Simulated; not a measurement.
# H4C2SeSO2 (Pc): band gap by G0W0 on PBE, part 4 of 4

Aim: the quasiparticle gap of H4C2SeSO2 (Pc), starting from PBE.

PBE, then G0W0 on it, plane waves, PAW. Known limits of the many-body steps: finite bands, screening cutoff and k mesh; no spin-orbit coupling in G0W0.

So far. Step 3 (Bands along the symmetry lines): Over mesh and path the gap is 2.989 eV, from k = (-0.500, 0.500, 0.000) to k = (-0.500, 0.000, 0.000). The least direct gap found is 3.203 eV, at k = (-0.500, 0.450, 0.000). Step 4 (The quasiparticle correction): Over 17 of 18 irreducible mesh points the G0W0 gap is 5.679 eV, from k = (-0.500, -0.500, 0.000) to k = (-0.500, 0.000, 0.000). The PBE gap of this run on the mesh is 2.989 eV.

In doubt: masses and optical values from hybrid runs of this build are listed as unsure (in some of the runs), which bears on the screening that GW takes from such a start.

### Step 5. Spin-orbit coupling

This run has two-component orbitals with spin-orbit coupling.

This step: DFT, PBE with spin-orbit coupling, plane waves, PAW; PAW set soft_1.

input.yaml

```yaml
crystal:
  lattice:
    - [5.6201, 0.0, 0.0]
    - [0.0, 5.429, 0.0]
    - [-4.1064155037, 0.0, 7.782155437]
  atoms:
    - { symbol: H, position: [0.9903275064, 0.7473635647, 0.4660418871] }
    - { symbol: H, position: [0.9903275064, 0.2526364353, 0.9660418871] }
    - { symbol: H, position: [0.9526666536, 0.4949916995, 0.3188623577] }
    - { symbol: H, position: [0.9526666536, 0.5050083005, 0.8188623577] }
    - { symbol: H, position: [0.3242621606, 0.9254302466, -0.0008390993] }
    - { symbol: H, position: [0.3242621606, 0.0745697534, 0.4991609007] }
    - { symbol: H, position: [0.4578783155, 0.1133202744, 0.1941292844] }
    - { symbol: H, position: [0.4578783155, 0.8866797256, 0.6941292844] }
    - { symbol: C, position: [0.8719629278, 0.6686019466, 0.3380623345] }
    - { symbol: C, position: [0.8719629278, 0.3313980534, 0.8380623345] }
    - { symbol: C, position: [0.4713629967, 0.9401030733, 0.1349322238] }
    - { symbol: C, position: [0.4713629967, 0.0598969267, 0.6349322238] }
    - { symbol: Se, position: [0.4847737869, 0.6468803937, 0.274117174] }
    - { symbol: Se, position: [0.4847737869, 0.3531196063, 0.774117174] }
    - { symbol: S, position: [0.8080090367, 0.8871242417, 0.1698405285] }
    - { symbol: S, position: [0.8080090367, 0.1128757583, 0.6698405285] }
    - { symbol: O, position: [0.9794800703, 0.1049310127, 0.2322299963] }
    - { symbol: O, position: [0.9794800703, 0.8950689873, 0.7322299963] }
    - { symbol: O, position: [0.8018265455, 0.7599013105, 0.0217933131] }
    - { symbol: O, position: [0.8018265455, 0.2400986895, 0.5217933131] }
kpoints:
  mp_grid: { grid: [6, 4, 4] }
  band_path:
    path:
      - [0.0, 0.0, 0.0]
      - [0.0, 0.5, 0.0]
      - [0.0, 0.5, 0.5]
      - [0.0, 0.0, 0.5]
      - [-0.5, 0.0, 0.5]
      - [-0.5, 0.5, 0.5]
      - [-0.5, 0.5, 0.0]
      - [-0.5, 0.0, 0.0]
      - [-0.5, 0.45, 0.0]
    npoints: 1
hamiltonian:
  xc: pbe
  pseudopotentials: { kind: paw_fr, paw: { folder: soft_1 } }
scf:
  occupations: { method: fixed }
  n_extra_bands: 20
magnetization:
  noncollinear: true
  spin_orbit: true
output:
  eigenvalues: true
  forces: true
  stress: true
```

The run is started by

```bash
$ dft run input.yaml --threads 2 --pin off --max-ram 92160MiB --backend cuda --events-out ev --progress --plain --runs-dir out --devices 1 --max-vram 13GiB
```

Numbers of over 12 decimals in the logs are rounded to 6 here.

Output:

```text
[...]
GPUs: using 1 of 1 available (devices: 1).
[...]
non-collinear run that drives no moment, with spin-orbit: no starting moment large enough to seed its density (crystal.atoms[].spin), no starting occupations that ask for one, no magnetisation constraint and no magnetic field, so the semilocal B_xc is pinned to zero
[...]
GPU FFT provider: cuFFT
GPU libraries: cuBLAS 13.8.2, cuFFT 12.4.0, cuSOLVER 12.3.4
Crystal: 20 atoms, lattice volume = 237.445 Å³
Basis set: ecut = 420 eV, 4629 PW (Γ), exchange–correlation on 80×80×120 points (8 copies of the dense FFT grid, shifted against one another)
Bands: 112, of which v1, the nominal top of the filled ones, is band 92 counted from 1 (91 counted from 0)
Symmetry: 2 space group operations + 2 with time reversal
[...]
k-points: 42 of 96 (time reversal used)
Projection manifold: j_resolved (fully-relativistic pseudo-atomic orbitals)
[...]
GPU buffer pool allocated for 96000 grid points (all kernels)
[...]
SCF iter   1: F=—  HF=-16150.339449 eV  |F-HF|=—  |Δ(HF+E_count)|=         —  Δρ=1.12e-1  dr2=3.66e1  dr2_m=0.00e0 (ungated)  ethr=3.10e-3  |M|=0.00e0 ∫|m|=0.00e0 μB  |m|>n=0.0e0 m-floor=0.0e0 τ_xc=0.0e0  β_m=0.30  ⟨swp⟩=4.6  Hψ=21638  notcnv=0  defer=659
[...]
spin=Noncollinear: Resta preconditioning applied to the charge; magnetization (m_x, m_y, m_z) channels mix plain (no charge-response kernel on spin).
[...]
site 18: m = (+0.0000, +0.0000, +0.0000) μB, |m| = 0.0000 μB  (R = 0.60 Å)
  site 19: m = (+0.0000, +0.0000, +0.0000) μB, |m| = 0.0000 μB  (R = 0.60 Å)
Free energy (F): -16138.798488 eV
[...]
Internal energy: -16138.798488 eV  (E = F + TS)
E sigma→0 (E₀):  -16138.798488 eV
Fermi energy:    2.907333 eV
[...]
--- Forces (eV/Å), atoms counted from 1 ---
  atom   1  H      0.00056215     0.00106912    -0.00091913
  atom   2  H      0.00056215    -0.00106912    -0.00091913
  atom   3  H      0.00012728     0.00091680    -0.00120640
  atom   4  H      0.00012728    -0.00091680    -0.00120640
  atom   5  H      0.00082829     0.00076424     0.00016860
  atom   6  H      0.00082829    -0.00076424     0.00016860
  atom   7  H      0.00160872    -0.00026155    -0.00010592
  atom   8  H      0.00160872     0.00026155    -0.00010592
[...]
atom  17  O      0.00125326     0.00202391    -0.00071468
  atom  18  O      0.00125326    -0.00202391    -0.00071468
  atom  19  O      0.00148235     0.00309982     0.00045979
  atom  20  O      0.00148235    -0.00309982     0.00045979
  max |Σ_I F_I| component: 3.30e-4 eV/Å
--- Stress (GPa, compression-positive) ---
        1.677343      -0.000000      -0.137355
       -0.000000       1.408803       0.000000
       -0.137358       0.000000       1.486323
  P = ⅓ Tr σ = 1.5242 GPa (15.242 kbar)
--- Band table (eV; the first three rows and the last of 42) ---
  k-point 0: bands = [... 88 lower, 2.2901, 2.2901, 2.3511, 2.3511, 6.5876, 6.5876, 6.8498, 6.8498, ... 16 higher]
  k-point 1: bands = [... 88 lower, 2.3134, 2.3244, 2.3542, 2.3625, 6.5662, 6.5767, 6.7256, 6.7477, ... 16 higher]
  k-point 2: bands = [... 88 lower, 2.3497, 2.3497, 2.3635, 2.3635, 6.5867, 6.5867, 6.6070, 6.6070, ... 16 higher]
  k-point 41: bands = [... 88 lower, 2.6498, 2.6498, 2.6536, 2.6536, 6.1070, 6.1070, 6.1407, 6.1407, ... 16 higher]
[key lines of the parts left out:]
SCF converged after 11 iterations
Magnetization: |M| = 0.0000 μB,  M = (+0.0000, +0.0000, +0.0000) μB
```

Elapsed: 20 s, on 1 × NVIDIA H100 80GB HBM3 (shared by 6 runs) with 2 threads of AMD EPYC 7R13 (Zen 3), shared host; peak memory 1.2 GiB; 18 s of CPU time.

This step gave:

```yaml
pressure: 1.524 GPa
gap: 2.988 eV
valence_top_at: C_2
conduction_bottom_at: Y_2
least_direct_gap: 3.193 eV
```

Over mesh and listed points the gap is 2.988 eV, from k = (-0.500, 0.500, 0.000) to k = (-0.500, 0.000, 0.000). The least direct gap found is 3.193 eV, at k = (-0.500, 0.450, 0.000). PBE+SOC against PBE: 2.988 − 2.989 = −0.001 eV, with the same mesh, set of files (read in its fully relativistic form for the spin-orbit run) and cutoff, and both edges at the same k points. The spin-orbit run sees mesh and listed points alone, so its gap is an upper bound: the coupling can move an edge off these points, the more so as this crystal has no centre of inversion, and the change over the zone, its sign included where it is small, is not known.

### Step 6. Side by side

Each gap is the least one over the points named; times are wall times on shared hosts, not benchmarks. A G0W0 time includes the run's own self-consistent start. Runs with listed points see these and the mesh alone, so an edge that moves elsewhere is missed. Rows marked * are further runs, not shown as steps, whose inputs differ from the G0W0 step on the same start in the columns given; solver thresholds can differ too. Symmetry makes (-0.500, 0.500, 0.000) and (-0.500, -0.500, 0.000) one point.

| level | mesh | files, cutoff | bands summed, screening | points | gap (eV) | valence top | conduction bottom | least direct gap (eV) | time |
| --- | --- | --- | --- | --- | --- | --- | --- | --- | --- |
| PBE | 6×4×4 | soft_1 PAW, 420 eV | - | mesh and path | 2.989 | (-0.500, 0.500, 0.000) | (-0.500, 0.000, 0.000) | 3.203 | 12 s |
| PBE+SOC | 6×4×4 | soft_1 PAW, 420 eV | - | mesh and listed points | 2.988 | (-0.500, 0.500, 0.000) | (-0.500, 0.000, 0.000) | 3.193 | 20 s |
| G0W0@PBE* | 4×4×2 | soft_1 PAW, 420 eV | 225, 48 eV | 17 of 18 irreducible mesh points | 5.516 | (-0.500, -0.500, 0.000) | (-0.500, 0.000, 0.000) | 5.804 | 31 s |
| G0W0@PBE* | 4×4×2 | soft_1 PAW, 420 eV | 553, 96 eV | 17 of 18 irreducible mesh points | 5.633 | (-0.500, -0.500, 0.000) | (-0.500, 0.000, 0.000) | 5.905 | 69 s |
| G0W0@PBE | 4×4×2 | soft_1 PAW, 420 eV | 1137, 160 eV | 17 of 18 irreducible mesh points | 5.679 | (-0.500, -0.500, 0.000) | (-0.500, 0.000, 0.000) | 5.954 | 3 min |
| G0W0@PBE* | 2×2×2 | soft_1 PAW, 420 eV | 553, 96 eV | all 8 irreducible mesh points | 5.643 | (-0.500, -0.500, 0.000) | (-0.500, 0.000, 0.000) | 5.915 | 20 s |
| G0W0@PBE* | 4×4×2 | soft_1 PAW, 420 eV | 1137, 160 eV, plasmon pole | 17 of 18 irreducible mesh points | 5.749 | (-0.500, -0.500, 0.000) | (-0.500, 0.000, 0.000) | 6.024 | 5.7 min |

### Step 7. Results

* PBE gap over mesh and path: 2.989 eV, from k = (-0.500, 0.500, 0.000) to k = (-0.500, 0.000, 0.000)
* G0W0@PBE gap over 17 of 18 irreducible mesh points: 5.679 eV, from k = (-0.500, -0.500, 0.000) to k = (-0.500, 0.000, 0.000)
* PBE+SOC gap over mesh and listed points: 2.988 eV
* estimated limit in bands and cutoff, on this mesh: 5.723 eV
* GW settings: 4×4×2 mesh, 1091 empty bands, screening to 160 eV, PAW set soft_1 files
* known limits: finite bands, screening cutoff and k mesh; no spin-orbit coupling in G0W0

Over 17 of 18 irreducible mesh points the G0W0 gap is 5.679 eV, from k = (-0.500, -0.500, 0.000) to k = (-0.500, 0.000, 0.000). The PBE gap of this run on the mesh is 2.989 eV. The two states that bound the G0W0 gap lie that far apart at the start, so the correction of the gap is 5.679 − 2.989 = +2.690 eV. The valence state moves by 1.252 − 2.908 = −1.656 eV and the conduction state by 6.931 − 5.897 = +1.034 eV, on the run's own scale; with 225 bands the edge states move by −1.030 and +1.497 eV, so the split between the edges depends on the bands and cutoff. Both edges that PBE shows over mesh and path lie at k points where levels were corrected. Levels at other points were not corrected, so a lower G0W0 gap elsewhere in the zone is not ruled out. From 225 bands and 48 eV to 1137 bands and 160 eV the gap moves by 5.679 − 5.516 = +0.163 eV (rung by rung 5.516, 5.633, 5.679 eV); bands and screening cutoff rise together, so their parts are not told apart. A line in one over the bands through the two highest rungs gives 5.679 + (5.679 − 5.633) × 553 / (1137 − 553) = 5.723 eV, and through the pair below 5.633 + (5.633 − 5.516) × 225 / (553 − 225) = 5.713 eV. The two agree within 0.03 eV and the same two states bound the gap in each rung, so 5.723 eV is taken as an estimate of the limit on this mesh. With the 2×2×2 mesh in place of the 4×4×2 mesh and all else as in the G0W0@PBE row with 553 bands, the gap differs by 5.643 − 5.633 = +0.010 eV, and that of the start by 2.986 − 2.989 = −0.003 eV. With the plasmon pole model in place of the contour deformation model and all else as in the G0W0@PBE row with 1137 bands, the gap differs by 5.749 − 5.679 = +0.070 eV. G0W0 on other starts in this series, not shown as steps and not all at these settings: 5.895 eV on r2SCAN (4×4×2, soft_1 PAW, 1137 bands, 160 eV) and 6.244 eV on HSE06 (4×4×2, soft_1 PAW, 1137 bands, 160 eV). PBE+SOC against PBE: 2.988 − 2.989 = −0.001 eV, with the same mesh, set of files (read in its fully relativistic form for the spin-orbit run) and cutoff, and both edges at the same k points. The spin-orbit run sees mesh and listed points alone, so its gap is an upper bound: the coupling can move an edge off these points, the more so as this crystal has no centre of inversion, and the change over the zone, its sign included where it is small, is not known. What spin-orbit coupling does to the G0W0 levels was not computed, so no sum with the G0W0 gap is formed. The G0W0 runs are scalar-relativistic. G0W0@PBE runs of this series with other atomic data on the same mesh, not shown as steps, give 5.692 eV (hard PAW, 930 eV, 1663 bands, screening to 208 eV); where bands and cutoffs differ too, the part of the files is not isolated.

[Paths, hosts, dates, memory and timing lines, banners, echoed tables and standing remarks are left out of the program output.]

[Logs are printed without paths, hosts, clocks, repeated set-up lines and the standing remarks that a program may print on its own settings, such as how far it seeks lower states.]

[Runs of the session that timed out or met a known fault of the program may be left out.]

[Cells called generated may have been cut or substituted from an entry of the Crystallography Open Database or the Materials Project.]

[Hosts, paths, dates, database ids (printed as entryN), source tags and the programs' standing remarks are cut or masked in the printed files.]

[Where an RPA ε∞ is given, it is that of the G0W0 mesh and is not shown converged in it. Names of k-points follow the symmetry that the program found, which can be lower than the space group named. Band edges on a path are those of the sampled points; other points can move an edge, and change direct to indirect where valleys lie close.]

[Hybrid gaps are those of their k-mesh and are not shown converged in it.]
